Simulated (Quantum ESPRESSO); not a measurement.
# Angle-resolved view of the (110) face of bcc Cs (4-atom slab), part 5 of 5

Wanted: the bands by layer, the work function or ionisation potential, and valence spectra of the (110) face of bcc Cs (4-atom slab). Spin–orbit coupling is left out of the bands unless a step names it.

Quantum ESPRESSO 7.5; DFT, PBEsol, plane waves, ultrasoft GBRV pseudopotentials, scalar-relativistic.

So far, work function, upper face (eV): step 4 (planar potential and vacuum level) 2.10.

**6. Bands by layer (continued)**

A(k,E), top over k along the path and E. Zero: Fermi level.

Values in eV⁻¹, 12 rows by 16 columns, each cell a mean:
```
1.68 1.74 1.80 2.32 2.31 2.19 1.94 1.78 1.83 1.79 1.64 1.87 2.27 2.35 2.24 1.97
1.43 1.07 1.38 1.32 1.38 1.05 0.92 1.13 1.74 1.76 1.26 1.21 1.27 1.41 1.15 0.92
1.59 2.44 1.66 1.19 1.11 1.64 1.90 1.82 1.43 1.49 2.06 1.76 1.29 1.03 1.49 1.87
1.26 0.87 0.58 0.39 0.39 0.55 1.02 0.95 0.77 0.89 1.04 0.66 0.40 0.37 0.46 0.91
0.05 0.08 0.56 0.55 0.54 0.64 0.19 0.27 0.47 0.29 0.08 0.50 0.59 0.52 0.66 0.31
0.02 0.02 0.07 0.42 0.43 0.09 0.02 0.02 0.03 0.02 0.02 0.05 0.34 0.49 0.17 0.02
0.01 0.01 0.01 0.02 0.02 0.01 0.01 0.01 0.01 0.01 0.01 0.01 0.02 0.02 0.02 0.01
0.01 0.01 0.01 0.01 0.01 0.01 0.01 0.01 0.01 0.01 0.01 0.01 0.01 0.01 0.01 0.01
0.00 0.00 0.00 0.01 0.01 0.00 0.00 0.00 0.00 0.00 0.00 0.00 0.01 0.01 0.00 0.00
0.00 0.00 0.00 0.00 0.00 0.00 0.00 0.00 0.00 0.00 0.00 0.00 0.00 0.00 0.00 0.00
0.00 0.00 0.00 0.00 0.00 0.00 0.00 0.00 0.00 0.00 0.00 0.00 0.00 0.00 0.00 0.00
0.00 0.00 0.00 0.00 0.00 0.00 0.00 0.00 0.00 0.00 0.00 0.00 0.00 0.00 0.00 0.00
```
Columns: k along the path (Å⁻¹) from 0 to 3.9 (not evenly spaced); rows upwards: E (eV) from -7.7 to 3.60.

A(k,E), middle over k along the path and E. Zero: Fermi level.

Ten even steps from '0' (0.00 eV⁻¹) to '9' (2.89 eV⁻¹), each cell a mean:
```
345546998896555544654469987975
555443334321223344223433344212
322222455210001365332124554100
321234445543334533432344445543
133564222355555433455653223455
889521111123433333444311111233
332211000112332222243110000123
000211111112222112201111111122
000011111120000110000111111110
000001111200000000000012112100
000000011000000000000000110000
000000000000000000000000000000
000000000000000000000000000000
000000000000000000000000000000
000000000000000000000000000000
000000000000000000000000000000
000000000000000000000000000000
000000000000000000000000000000
000000000000000000000000000000
000000000000000000000000000000
000000000000000000000000000000
000000000000000000000000000000
```
Columns: k along the path (Å⁻¹) from 0 to 3.9 (not evenly spaced); rows upwards: E (eV) from -7.7 to 3.60.

Peaks of A(k,E) at the labelled points: for each region the eleven nearest the zero at most, each over 6 % of that point's highest, and the highest may be left out; weight and spread sum the levels within three half widths or 0.3 eV, so near peaks share levels. Peaks of the spectral function, the first 40 of 143 rows:

| point | weight on | E (eV) | A (1/eV) | weight near the peak | rms spread of levels (eV) |
| --- | --- | --- | --- | --- | --- |
| (½,0) | total | 0.14 | 4.739 | 2 | 0.139 |
| (½,0) | total | 0.42 | 5.859 | 5 | 0.212 |
| (½,0) | total | 0.68 | 15.87 | 6 | 0.13 |
| (½,0) | total | 1.4 | 8.689 | 2 | 0.005 |
| (½,0) | total | 1.74 | 5.361 | 3 | 0.137 |
| (½,0) | total | 2.04 | 9.641 | 4 | 0.163 |
| (½,0) | total | 2.18 | 6.657 | 3 | 0.076 |
| (½,0) | total | 2.5 | 8.612 | 3 | 0.135 |
| (½,0) | total | 2.82 | 8.703 | 3 | 0.135 |
| (½,0) | total | 3.18 | 9.232 | 4 | 0.087 |
| (½,0) | total | 3.32 | 10.15 | 4 | 0.087 |
| (½,0) | top | 0.14 | 0.893 | 0.55 | 0.127 |
| (½,0) | top | 0.42 | 1.909 | 1.18 | 0.19 |
| (½,0) | top | 0.68 | 3.51 | 1.383 | 0.138 |
| (½,0) | top | 1.4 | 4.016 | 0.973 | 0.005 |
| (½,0) | top | 1.74 | 1.095 | 0.768 | 0.117 |
| (½,0) | top | 2.04 | 2.913 | 1.064 | 0.14 |
| (½,0) | top | 2.18 | 1.98 | 0.911 | 0.076 |
| (½,0) | top | 2.5 | 2.608 | 0.805 | 0.125 |
| (½,0) | top | 2.82 | 2.099 | 0.709 | 0.138 |
| (½,0) | top | 3.2 | 2.741 | 1.147 | 0.078 |
| (½,0) | top | 3.32 | 3.047 | 1.147 | 0.078 |
| (½,0) | middle | 0.14 | 1.579 | 0.421 | 0.095 |
| (½,0) | middle | 0.66 | 4.3 | 1.625 | 0.103 |
| (½,0) | middle | 0.84 | 3.001 | 1.567 | 0.086 |
| (½,0) | middle | 1.74 | 1.714 | 0.67 | 0.144 |
| (½,0) | middle | 2.04 | 1.543 | 0.913 | 0.191 |
| (½,0) | middle | 2.2 | 1.419 | 0.587 | 0.136 |
| (½,0) | middle | 2.52 | 2.09 | 0.752 | 0.129 |
| (½,0) | middle | 2.8 | 1.978 | 0.862 | 0.14 |
| (½,0) | middle | 3.14 | 1.973 | 0.674 | 0.094 |
| (½,0) | middle | 3.32 | 1.373 | 0.674 | 0.094 |
| Γ | total | -1.6 | 4.297 | 2 | 0.151 |
| Γ | total | -1.3 | 4.372 | 1 | 0 |
| Γ | total | -0.82 | 4.264 | 1 | 0 |
| Γ | total | -0.28 | 4.208 | 1 | 0 |
| Γ | total | 0.72 | 4.652 | 2 | 0.115 |
| Γ | total | 0.94 | 4.859 | 2 | 0.115 |
| Γ | total | 1.28 | 4.749 | 1 | 0 |
| Γ | total | 1.82 | 8.719 | 4 | 0.14 |

States with weight above 0.08 nearest the zero at (½,0) of the zone, within the window kept, -1.6 to 3.7 eV (levels that the program groups as degenerate share a row):

| E (eV) | weight, total | weight, top | weight, middle |
| --- | --- | --- | --- |
| 0.13 | 1.00 | 0.17 | 0.36 |
| 0.41 | 1.00 | 0.38 | 0.06 |
| 0.66 | 1.00 | 0.17 | 0.37 |
| 0.66 | 1.00 | 0.34 | 0.19 |
| 0.67 | 1.00 | 0.12 | 0.38 |
| 0.72 | 1.00 | 0.27 | 0.07 |
| 0.84 | 1.00 | 0.10 | 0.56 |
| 1.40 | 1.00 | 0.48 | 0.00 |
| 1.41 | 1.00 | 0.49 | 0.00 |
| 1.75 | 1.00 | 0.15 | 0.39 |

States with weight above 0.08 nearest the zero at Γ of the zone, within the window kept, -1.6 to 3.7 eV (levels that the program groups as degenerate share a row):

| E (eV) | weight, total | weight, top | weight, middle |
| --- | --- | --- | --- |
| -1.61 | 1.00 | 0.17 | 0.37 |
| -1.31 | 1.00 | 0.36 | 0.05 |
| -0.82 | 1.00 | 0.32 | 0.29 |
| -0.28 | 1.00 | 0.19 | 0.25 |
| 0.71 | 1.00 | 0.31 | 0.11 |
| 0.94 | 1.00 | 0.36 | 0.11 |
| 1.29 | 1.00 | 0.20 | 0.22 |
| 1.68 | 1.00 | 0.21 | 0.30 |
| 1.80 | 1.00 | 0.40 | 0.07 |
| 1.86 | 1.00 | 0.28 | 0.24 |

States with weight above 0.08 nearest the zero at (0,½) of the zone, within the window kept, -1.6 to 3.7 eV (levels that the program groups as degenerate share a row):

| E (eV) | weight, total | weight, top | weight, middle |
| --- | --- | --- | --- |
| 0.02 | 2.00 | 0.22 | 0.93 |
| 0.13 | 2.00 | 0.73 | 0.07 |
| 0.90 | 2.00 | 0.68 | 0.47 |
| 1.06 | 2.00 | 0.65 | 0.42 |
| 1.32 | 2.00 | 0.54 | 0.26 |
| 1.59 | 2.00 | 0.21 | 0.86 |
| 2.05 | 2.00 | 0.83 | 0.02 |
| 3.13 | 2.00 | 0.32 | 0.51 |
| 3.18 | 2.00 | 0.70 | 0.19 |
| 3.42 | 2.00 | 0.41 | 0.26 |

States with weight above 0.08 nearest the zero at (½,½) of the zone, within the window kept, -1.6 to 3.7 eV (levels that the program groups as degenerate share a row):

| E (eV) | weight, total | weight, top | weight, middle |
| --- | --- | --- | --- |
| 0.02 | 2.00 | 0.22 | 0.93 |
| 0.13 | 2.00 | 0.73 | 0.07 |
| 0.90 | 2.00 | 0.68 | 0.47 |
| 1.06 | 2.00 | 0.65 | 0.42 |
| 1.32 | 2.00 | 0.54 | 0.26 |
| 1.59 | 2.00 | 0.21 | 0.86 |
| 2.05 | 2.00 | 0.83 | 0.02 |
| 3.13 | 2.00 | 0.32 | 0.51 |
| 3.18 | 2.00 | 0.70 | 0.19 |
| 3.42 | 2.00 | 0.41 | 0.26 |

**7. Outcome**

```yaml
work_function: 2.10 eV
```

In words: The Fermi level of the (110) face of bcc Cs (4-atom slab) lies 2.10 eV below the vacuum. At 21.2 eV the valence spectrum has its highest listed peak within 10.8 eV at 10.7 eV (Cs 5p). At 1486.7 eV the valence spectrum has its highest listed peak within 13 eV at 10.7 eV (Cs 5p). The shell named is the one with most of the intensity, cross sections included, not always the one with most states there. Small or evenly spaced maxima in the DOS and spectra can be ripples of the k-mesh or the slab's few quantum-well levels. Spin–orbit coupling is left out, which matters for the heavy atoms here. The slab's own atoms span 12.9 Å, so bulk bands appear as a few quantum-well levels, and states of the two faces can mix.

Wall times in the study that this comes from, which may hold more runs than are used here (PBEsol, Cs, 4 atoms, cutoff 544.2 eV), on shared hosts:

| program | run | k-mesh | hardware | wall time |
| --- | --- | --- | --- | --- |
| Quantum ESPRESSO's pw.x | relaxation of atoms | 10×10×1 | 4 MPI ranks of Arm Neoverse V1 | 4.3 min |
| Quantum ESPRESSO's pw.x | SCF | 12×12×1 | 4 MPI ranks of Arm Neoverse V1 | 9.7 min |
| Quantum ESPRESSO's pp.x and average.x | post-processing | 12×12×1 | 1 thread of Arm Neoverse V1 | 3.2 s |
| Quantum ESPRESSO's projwfc.x | projections | 12×12×1 | 4 MPI ranks of Arm Neoverse V1 | 5 s |
| Quantum ESPRESSO's pw.x | bands at fixed density | – | 4 MPI ranks of Arm Neoverse V1 | 7.6 min |

Each time is that of one step. Some steps read the files of earlier runs, which need not all be listed here.

[Logs are printed without paths, hosts, clocks, repeated set-up lines and the standing remarks that a program may print on its own settings, such as how far it seeks lower states.]

[Hosts, paths, dates, database ids (printed as entryN), source tags and the programs' standing remarks are cut or masked in the printed files.]

[Maps of the electrostatic potential energy from the unnamed code leave out the sawtooth potential of an applied field or a dipole correction, so their vacuum need not be flat; work functions include it.]
